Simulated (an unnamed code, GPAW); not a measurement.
# Polarisability and absorbance of two-dimensional ZrF (model structure), part 2 of 3

A sheet has no bulk dielectric constant, so the results for ZrF (model structure) are given per area. The cell was made here by substitution or stacking, whether or not such a phase is known. The cell is first relaxed with the unnamed code.

GPAW 26.7.0; DFT, RPBE, plane-wave PAW (GPAW data sets), scalar-relativistic, RPA, optical limit.

So far: The starting structure; Relaxation.

## 3. Ground state

First the ground state: is it a metal or has it a gap?

This step: DFT, RPBE, plane-wave PAW (GPAW data sets), scalar-relativistic, ground state (GPAW 26.7.0).

The cell differs from the one that the last finished run ended in (c 35.563 → 22.889 Å).

Input file gs.py:

```python
from ase import Atoms
from ase.dft.bandgap import bandgap
from gpaw import GPAW, PW, FermiDirac

atoms = Atoms(['Zr', 'Zr', 'F', 'F'],
              cell=[[3.311399390343, -0.000000003295, 0.000000000000],
                    [1.655699698025, 2.867755992465, 0.000000000000],
                    [0.000000000000, 0.000000000000, 22.888944000000]],
              scaled_positions=[[0.333333333333, 0.333333333333, 0.552110918500],
                                [0.666666666667, 0.666666666667, 0.447889081500],
                                [0.000000000000, 1.000000000000, 0.390731353800],
                                [1.000000000000, 0.000000000000, 0.609268646200]],
              pbc=[True, True, False])
atoms.calc = GPAW(mode=PW(450), xc='RPBE', kpts={'size': (8, 8, 1), 'gamma': True},
                  occupations=FermiDirac(0.05), maxiter=150, txt='gs.txt')
print('energy (eV)', atoms.get_potential_energy())
print('Fermi level (eV)', atoms.calc.get_fermi_level())
print('valence electrons', atoms.calc.get_number_of_electrons())
print('gap (eV)', bandgap(atoms.calc, output=None)[0])
print('direct gap (eV)', bandgap(atoms.calc, direct=True, output=None)[0])
atoms.calc.write('gs.gpw')
```

Command:

```sh
$ OMP_NUM_THREADS=1 python gs.py
```

Numbers of over 12 decimals in the logs are rounded to 6 here.

Output:

```text
__  _  _
 | _ |_)|_||  |
 |__||  | ||/\| - 26.7.0

Versions:
  Python: 3.12.14
  ASE:    3.29.0
  Numpy:  2.5.5
  Scipy:  1.18.1
  Libxc:  7.0.0

Input parameters:
  mode=PW(ecut=450.000000),
  kpts=MonkhorstPack(size=(8, 8, 1), gamma=True),
  maxiter=150,
  occupations=Occupations(name='fermi-dirac', width=0.05, fixmagmom=False),
  xc=XC(name='RPBE')

Diagonalizing LCAO Hamiltonian
Converting LCAO to pw mode

           F
        Zr

            Zr
         F

Atoms  # Å, Bohr magnetons
|   | symbol |        x |         y |         z |    initial magnetic moments |
| 0 |     Zr | 1.655700 |  0.955919 | 12.637236 | ( 0.0000,  0.0000,  0.0000) |
| 1 |     Zr | 3.311399 |  1.911837 | 10.251708 | ( 0.0000,  0.0000,  0.0000) |
| 2 |      F | 1.655700 |  2.867756 |  8.943428 | ( 0.0000,  0.0000,  0.0000) |
| 3 |      F | 3.311399 | -0.000000 | 13.945516 | ( 0.0000,  0.0000,  0.0000) |

Unit cell  # Å
| periodic |        x |         y |         z |   lengths |    angles |
|      yes | 3.311399 | -0.000000 |  0.000000 |  3.311399 | 90.000000 |
|      yes | 1.655700 |  2.867756 |  0.000000 |  3.311399 | 90.000000 |
|       no | 0.000000 |  0.000000 | 22.888944 | 22.888944 | 60.000000 |

Number of symmetries: 12
Symmetry operations  # r_c * U_cc + t_c -> r_c
|    | kind |            matrix            |
|  0 |  C2  |  1, 0, 0,  1,-1, 0,  0, 0,-1 |
|  1 |  E   |  1, 0, 0,  0, 1, 0,  0, 0, 1 |
|  2 |  S6  |  1,-1, 0,  1, 0, 0,  0, 0,-1 |
|  3 |  σ   |  1,-1, 0,  0,-1, 0,  0, 0, 1 |
|  4 |  σ   |  0, 1, 0,  1, 0, 0,  0, 0, 1 |
|  5 |  S6  |  0, 1, 0, -1, 1, 0,  0, 0,-1 |
|  6 |  C3  |  0,-1, 0,  1,-1, 0,  0, 0, 1 |
|  7 |  C2  |  0,-1, 0, -1, 0, 0,  0, 0,-1 |
|  8 |  C2  | -1, 1, 0,  0, 1, 0,  0, 0,-1 |
|  9 |  C3  | -1, 1, 0, -1, 0, 0,  0, 0, 1 |
| 10 |  i   | -1, 0, 0,  0,-1, 0,  0, 0,-1 |
| 11 |  σ   | -1, 0, 0, -1, 1, 0,  0, 0, 1 |

BZ-sampling:
  Number of BZ points: 64
  Number of IBZ points: 10

  Monkhorst-Pack size: [8, 8, 1]
  Monkhorst-Pack shift: [0.0625, 0.0625, 0.0]

K-points  # in reciprocal-cell coordinates
|   |                                coordinates |     weight |
| 0 | (  0.00000000,   0.00000000,   0.00000000) | 0.01562500 |
| 1 | (  0.12500000,   0.12500000,   0.00000000) | 0.09375000 |
| 2 | (  0.25000000,   0.12500000,   0.00000000) | 0.09375000 |
| 3 | (  0.25000000,   0.25000000,   0.00000000) | 0.09375000 |
| 4 | (  0.37500000,  -0.25000000,   0.00000000) | 0.09375000 |
| 5 | (  0.37500000,   0.25000000,   0.00000000) | 0.18750000 |
| 6 | (  0.37500000,   0.37500000,   0.00000000) | 0.09375000 |
| 7 | (  0.50000000,   0.25000000,   0.00000000) | 0.09375000 |
| 8 | (  0.50000000,   0.37500000,   0.00000000) | 0.18750000 |
| 9 | (  0.50000000,   0.50000000,   0.00000000) | 0.04687500 |

Plane wave coefficients: 4732
Cutoff: 450.000000 eV

Spin-components: 1 (collinear spins)
Bands:           27
Projectors:      22
Spin-degeneracy: 2
Datatype:        complex128

Parallelization:
  kpt:    1
  domain: 1
  band:   1

Density:
  Valence electrons: 38.0
  Components: 1
  Grid points: [ 18  18 112]
  Charge: 0.0  # |e|

Potential:
  Grid points: [ 18  18 112]

species:
  Zr:
    name:    Zirconium
    id:
    Z:       40.0
    valence: 12
    core:    28
    charge:  0.0  # [|e|]
    compensation charges:
      type: gauss
      rc: 0.40  # [Å]
      lmax: 2
    cutoffs:
      filter: 2.39  # [Å]
      core: 1.59  # [Å]
    projectors
    | kind |    occ | energy [eV] | rcut [Å] |
    |   4s |  2.000 |     -54.482 |    1.323 |
    |   5s |  2.000 |      -4.384 |    1.323 |
    |   4p |  6.000 |     -32.476 |    1.334 |
    |   5p |  0.000 |      -1.468 |    1.334 |
    |   4d |  2.000 |      -3.570 |    1.244 |
    |    d |        |      23.642 |    1.244 |

    Using partial waves for Zr as LCAO basis

  F:
    name:    Fluorine
    id:
    Z:       9.0
    valence: 7
    core:    2
    charge:  0.0  # [|e|]
    compensation charges:
      type: gauss
      rc: 0.20  # [Å]
      lmax: 2
    cutoffs:
      filter: 1.14  # [Å]
      core: 0.74  # [Å]
    projectors
    | kind |    occ | energy [eV] | rcut [Å] |
    |   2s |  2.000 |     -29.979 |    0.635 |
    |   2p |  5.000 |     -11.057 |    0.635 |
    |    s |        |      -2.768 |    0.635 |
    |    p |        |      16.154 |    0.635 |
    |    d |        |       0.000 |    0.635 |

    Using partial waves for F as LCAO basis

Reference energy: -201234.391900  # eV

eigensolver:
  PPCG
  Converge bands: occupied
  niter=2

density mixing:
  MSR1-Mixer
  Pratt-step length: 0.05
  Maximum mixing coefficient: 0.75
  Old densities: 10
  SVD Regularization: 0.005
  Good broyden scale: 1.0
  Trust region scale: 1.0
  Backstep threshold: 4.0
  History deletion threshold: 6.0
  Fourier metric: weight=20.0, sigma=0.015

occupation numbers:
  Fermi-Dirac:
    width: 0.0500  # eV

poisson solver:
  ecut: 3600.000000  # eV

xc functional:
  name: RPBE with 2 nearest neighbor stencil

convergence criteria:
- Maximum [total energy] change in last 3 cyles: 0.0005 eV / valence electron
- Maximum integral of absolute [dens]ity change: 0.0001 electrons / valence electron
- Maximum integral of absolute [eigenst]ate change: 4e-08 eV^2 / valence electron
maximum number of iterations: 150

SCF iterations
|iter     |      energy | eigst |  dens |
|iter:   1||  -26.835878 | +0.17 |       |
|iter:   2||  -26.527883 | -1.66 | -1.08 |
|iter:   3||  -25.425498 | -0.50 | -1.12 |
|iter:   4||  -25.435847 | -1.62 | -1.62 |
|iter:   5||  -25.439901c| -2.08 | -1.95 |
|iter:   6||  -25.435566c| -2.45 | -2.23 |
|iter:   7||  -25.436084c| -4.04 | -2.80 |
|iter:   8||  -25.436104c| -4.85 | -3.38 |
|iter:   9||  -25.436112c| -6.04 | -3.80 |
|iter:  10||  -25.436112c| -6.80 | -4.63c|
|iter:  11||  -25.436112c| -7.59c| -5.17c|

Converged in 11 steps
Energy contributions relative to reference atoms: (reference = -201234.391900)

Energy contributions:
  Kinetic:          16.560342
  Coulomb:         -19.686355
  Zero:              0.989450
  External:          0.000000
  Xc:              -23.297355
  Entropy:          -0.004388
  Spinorbit:         0.000000
  ----------------------------
  Free energy:     -25.438306
  Extrapolated:    -25.436112

dipole moment: (-9.932260, -17.203181, 0.000010)  # |e|*Ang

Fermi level: 0.260
Eigenvalues  # (at kpt = [0.000, 0.000, 0.000])
| band index |      eig [eV] | occ [0-2] |
|          0 |       -49.690 |     2.000 |
|        ... |               |           |
|         10 |        -7.575 |     2.000 |
|         11 |        -7.474 |     2.000 |
|         12 |        -7.126 |     2.000 |
|         13 |        -7.126 |     2.000 |
|         14 |        -7.093 |     2.000 |
|         15 |        -7.093 |     2.000 |
|         16 |        -3.174 |     2.000 |
|         17 |        -1.729 |     2.000 |
|         18 |         0.489 |     0.020 |
|         19 |         0.489 |     0.020 |
|         20 |         1.133 |     0.000 |
|         21 |         1.252 |     0.000 |
|         22 |         1.253 |     0.000 |
|         23 |         1.985 |     0.000 |
|         24 |         2.204 |     0.000 |
|         25 |         2.204 |     0.000 |
|         26 |         2.678 |     0.000 |

No gap
No difference between direct/indirect transitions
vacuum-level: 3.651  # V

--- standard output ---
energy (eV) -25.436112
Fermi level (eV) 0.259707
valence electrons 38.0
gap (eV) 0.0
direct gap (eV) 0.0
```

Read-outs, printed or worked out from the files:

* energy: -25.44 eV
* Fermi energy: 0.2597 eV
* electrons: 38

There are states at the Fermi level within the smearing, so the occupations stay smeared and the carriers get a Drude term.

## 4. Bands for the response

At the fixed density, many empty bands are solved on the mesh of the response, since the spectrum sums over them.

This step: DFT, RPBE, plane-wave PAW (GPAW data sets), scalar-relativistic, bands at fixed density (GPAW 26.7.0).

Input file nscf.py:

```python
from ase.dft.bandgap import bandgap
from gpaw import GPAW, FermiDirac

calc = GPAW('gs.gpw').fixed_density(kpts={'size': (30, 30, 1), 'gamma': True}, nbands=66, convergence={'bands': 60},
                                    occupations=FermiDirac(0.05), txt='nscf.txt')
print('gap (eV)', bandgap(calc, output=None)[0])
print('direct gap (eV)', bandgap(calc, direct=True, output=None)[0])
print('top band over the Fermi level (eV)', min(calc.get_eigenvalues(kpt=k)[59] for k in range(len(calc.get_ibz_k_points()))) - calc.get_fermi_level())
calc.write('full.gpw', mode='all')
```

Command:

```sh
$ OMP_NUM_THREADS=1 python nscf.py
```

Output:

```text
Diagonalizing LCAO Hamiltonian
Converting LCAO to pw mode
convergence criteria:
- Maximum integral of absolute [eigenst]ate change: 4e-08 eV^2 / valence electron
maximum number of iterations: 150

SCF iterations
|iter     |      energy | eigst |  dens |
|iter:   1||             | +3.17 |       |
|iter:   2||             | +1.97 |       |
|iter:   3||             | +1.00 |       |
|iter:   4||             | -0.11 |       |
|iter:   5||             | -0.92 |       |
|iter:   6||             | -1.68 |       |
|iter:   7||             | -2.28 |       |
|iter:   8||             | -2.90 |       |
|iter:   9||             | -3.46 |       |
|iter:  10||             | -4.03 |       |
|iter:  11||             | -4.60 |       |
|iter:  12||             | -5.19 |       |
|iter:  13||             | -5.68 |       |
|iter:  14||             | -6.19 |       |
|iter:  15||             | -6.68 |       |
|iter:  16||             | -7.11 |       |
|iter:  17||             | -7.47c|       |
SCF steps: 17
  __  _  _
 | _ |_)|_||  |
 |__||  | ||/\| - 26.7.0

Versions:
  Python: 3.12.14
  ASE:    3.29.0
  Numpy:  2.5.5
  Scipy:  1.18.1
  Libxc:  7.0.0

Input parameters:
  mode=PW(ecut=450.000000),
  convergence={'bands': 60},
  gpts=array([ 18,  18, 112]),
  kpts=MonkhorstPack(size=(30, 30, 1), gamma=True),
  maxiter=150,
  nbands=66,
  occupations=Occupations(name='fermi-dirac', width=0.05, fixmagmom=False),
  parallel={},
  xc=XC(name='RPBE')

--- standard output ---
gap (eV) 0.0
direct gap (eV) 0.0
top band over the Fermi level (eV) 16.600062
```

## 5. Dielectric function, RPA

Local fields let the induced charge screen the field inside the cell, which as a rule lowers ε, most along directions where the density is uneven.

This step: DFT, RPBE, plane-wave PAW (GPAW data sets), scalar-relativistic, RPA, optical limit (GPAW 26.7.0).

Input file df.py:

```python
from gpaw.response.df import DielectricFunction

df = DielectricFunction('full.gpw', frequencies={'type': 'nonlinear', 'domega0': 0.03, 'omega2': 8},
                        ecut=30,
                        eta=0.1,
                        nbands=60,
                        truncation='2D',
                        rate=0.05,
                        txt='df.txt')
for direction in ['x', 'z']:
    df.get_polarizability(xc='RPA', direction=direction, filename=f'df_{direction}.csv')
```

Command:

```sh
$ OMP_NUM_THREADS=1 python df.py
```

Output:

```text
Using integrator: PointIntegrator
NonLinearFrequencyDescriptor(from 0.000 to 71.584 eV, 508 points)
Nonperiodic BCs:  [False False  True]
Using integrator: PointIntegrator
NonLinearFrequencyDescriptor(from 0.000 to 71.584 eV, 508 points)
Nonperiodic BCs:  [False False  True]
Using integrator: PointIntegrator

Calculating chi0 body with:
    Ground state adapter containing:
    Number of spins: 1
    Number of kpoints: 900
    Number of irreducible kpoints: 91
    Number of completely occupied states: 18
    Number of partially occupied states: 21

    Linear response parametrization:
    q_c: [0.0, 0.0, 0.0]
    Number of frequency points: 508
    Planewave cutoff: 30.0
    Number of bands: 60
    Number of planewaves: 99
    Broadening (eta): 0.1

Integrating chi0 body.

Symmetries of q_c:
    Direct symmetries (Uq -> q): 12
    Indirect symmetries (TUq -> q): 0
In total 12 allowed symmetries.

91 groups of equivalent kpoints. 89.888889% reduction.

Integral kind: spectral function

Calculating chi0 optical extensions with:
    Ground state adapter containing:
    Number of spins: 1
    Number of kpoints: 900
    Number of irreducible kpoints: 91
    Number of completely occupied states: 18
    Number of partially occupied states: 21

    Linear response parametrization:
    Number of frequency points: 508
    Planewave cutoff: 30.0
    Number of bands: 60
    Number of planewaves: 99
    Broadening (eta): 0.1
Integrating chi0 head and wings.

Symmetries of q_c:
    Direct symmetries (Uq -> q): 12
    Indirect symmetries (TUq -> q): 0
In total 12 allowed symmetries.

91 groups of equivalent kpoints. 89.888889% reduction.

Integral kind: spectral function wings

Calculating drude chi0 with:
    Number of frequency points:508
    Plasma frequency decay rate: 0.05 eV

    Ground state adapter containing:
    Number of spins: 1
    Number of kpoints: 900
    Number of irreducible kpoints: 91
    Number of completely occupied states: 18
    Number of partially occupied states: 21

Symmetries of q_c:
    Direct symmetries (Uq -> q): 12
    Indirect symmetries (TUq -> q): 0
In total 12 allowed symmetries.

91 groups of equivalent kpoints. 89.888889% reduction.

Integral kind: intraband
Plasma frequency:
[[0.77+0.j 0.  +0.j 0.  -0.j]
 [0.  +0.j 0.77+0.j 0.  +0.j]
 [0.  -0.j 0.  +0.j 0.01+0.j]]
```

Numbers from this step:

```
strongest absorbance peak : 3.259 eV
peak absorbance           : 19.62 %
```

(Continued in part 3 of 3.)

[Machine, clock and banner lines and Python warnings are left out of the logs.]

[Logs are printed without paths, hosts, clocks, repeated set-up lines and the standing remarks that a program may print on its own settings, such as how far it seeks lower states.]

[Hosts, paths, dates, database ids (printed as entryN), source tags and the programs' standing remarks are cut or masked in the printed files.]
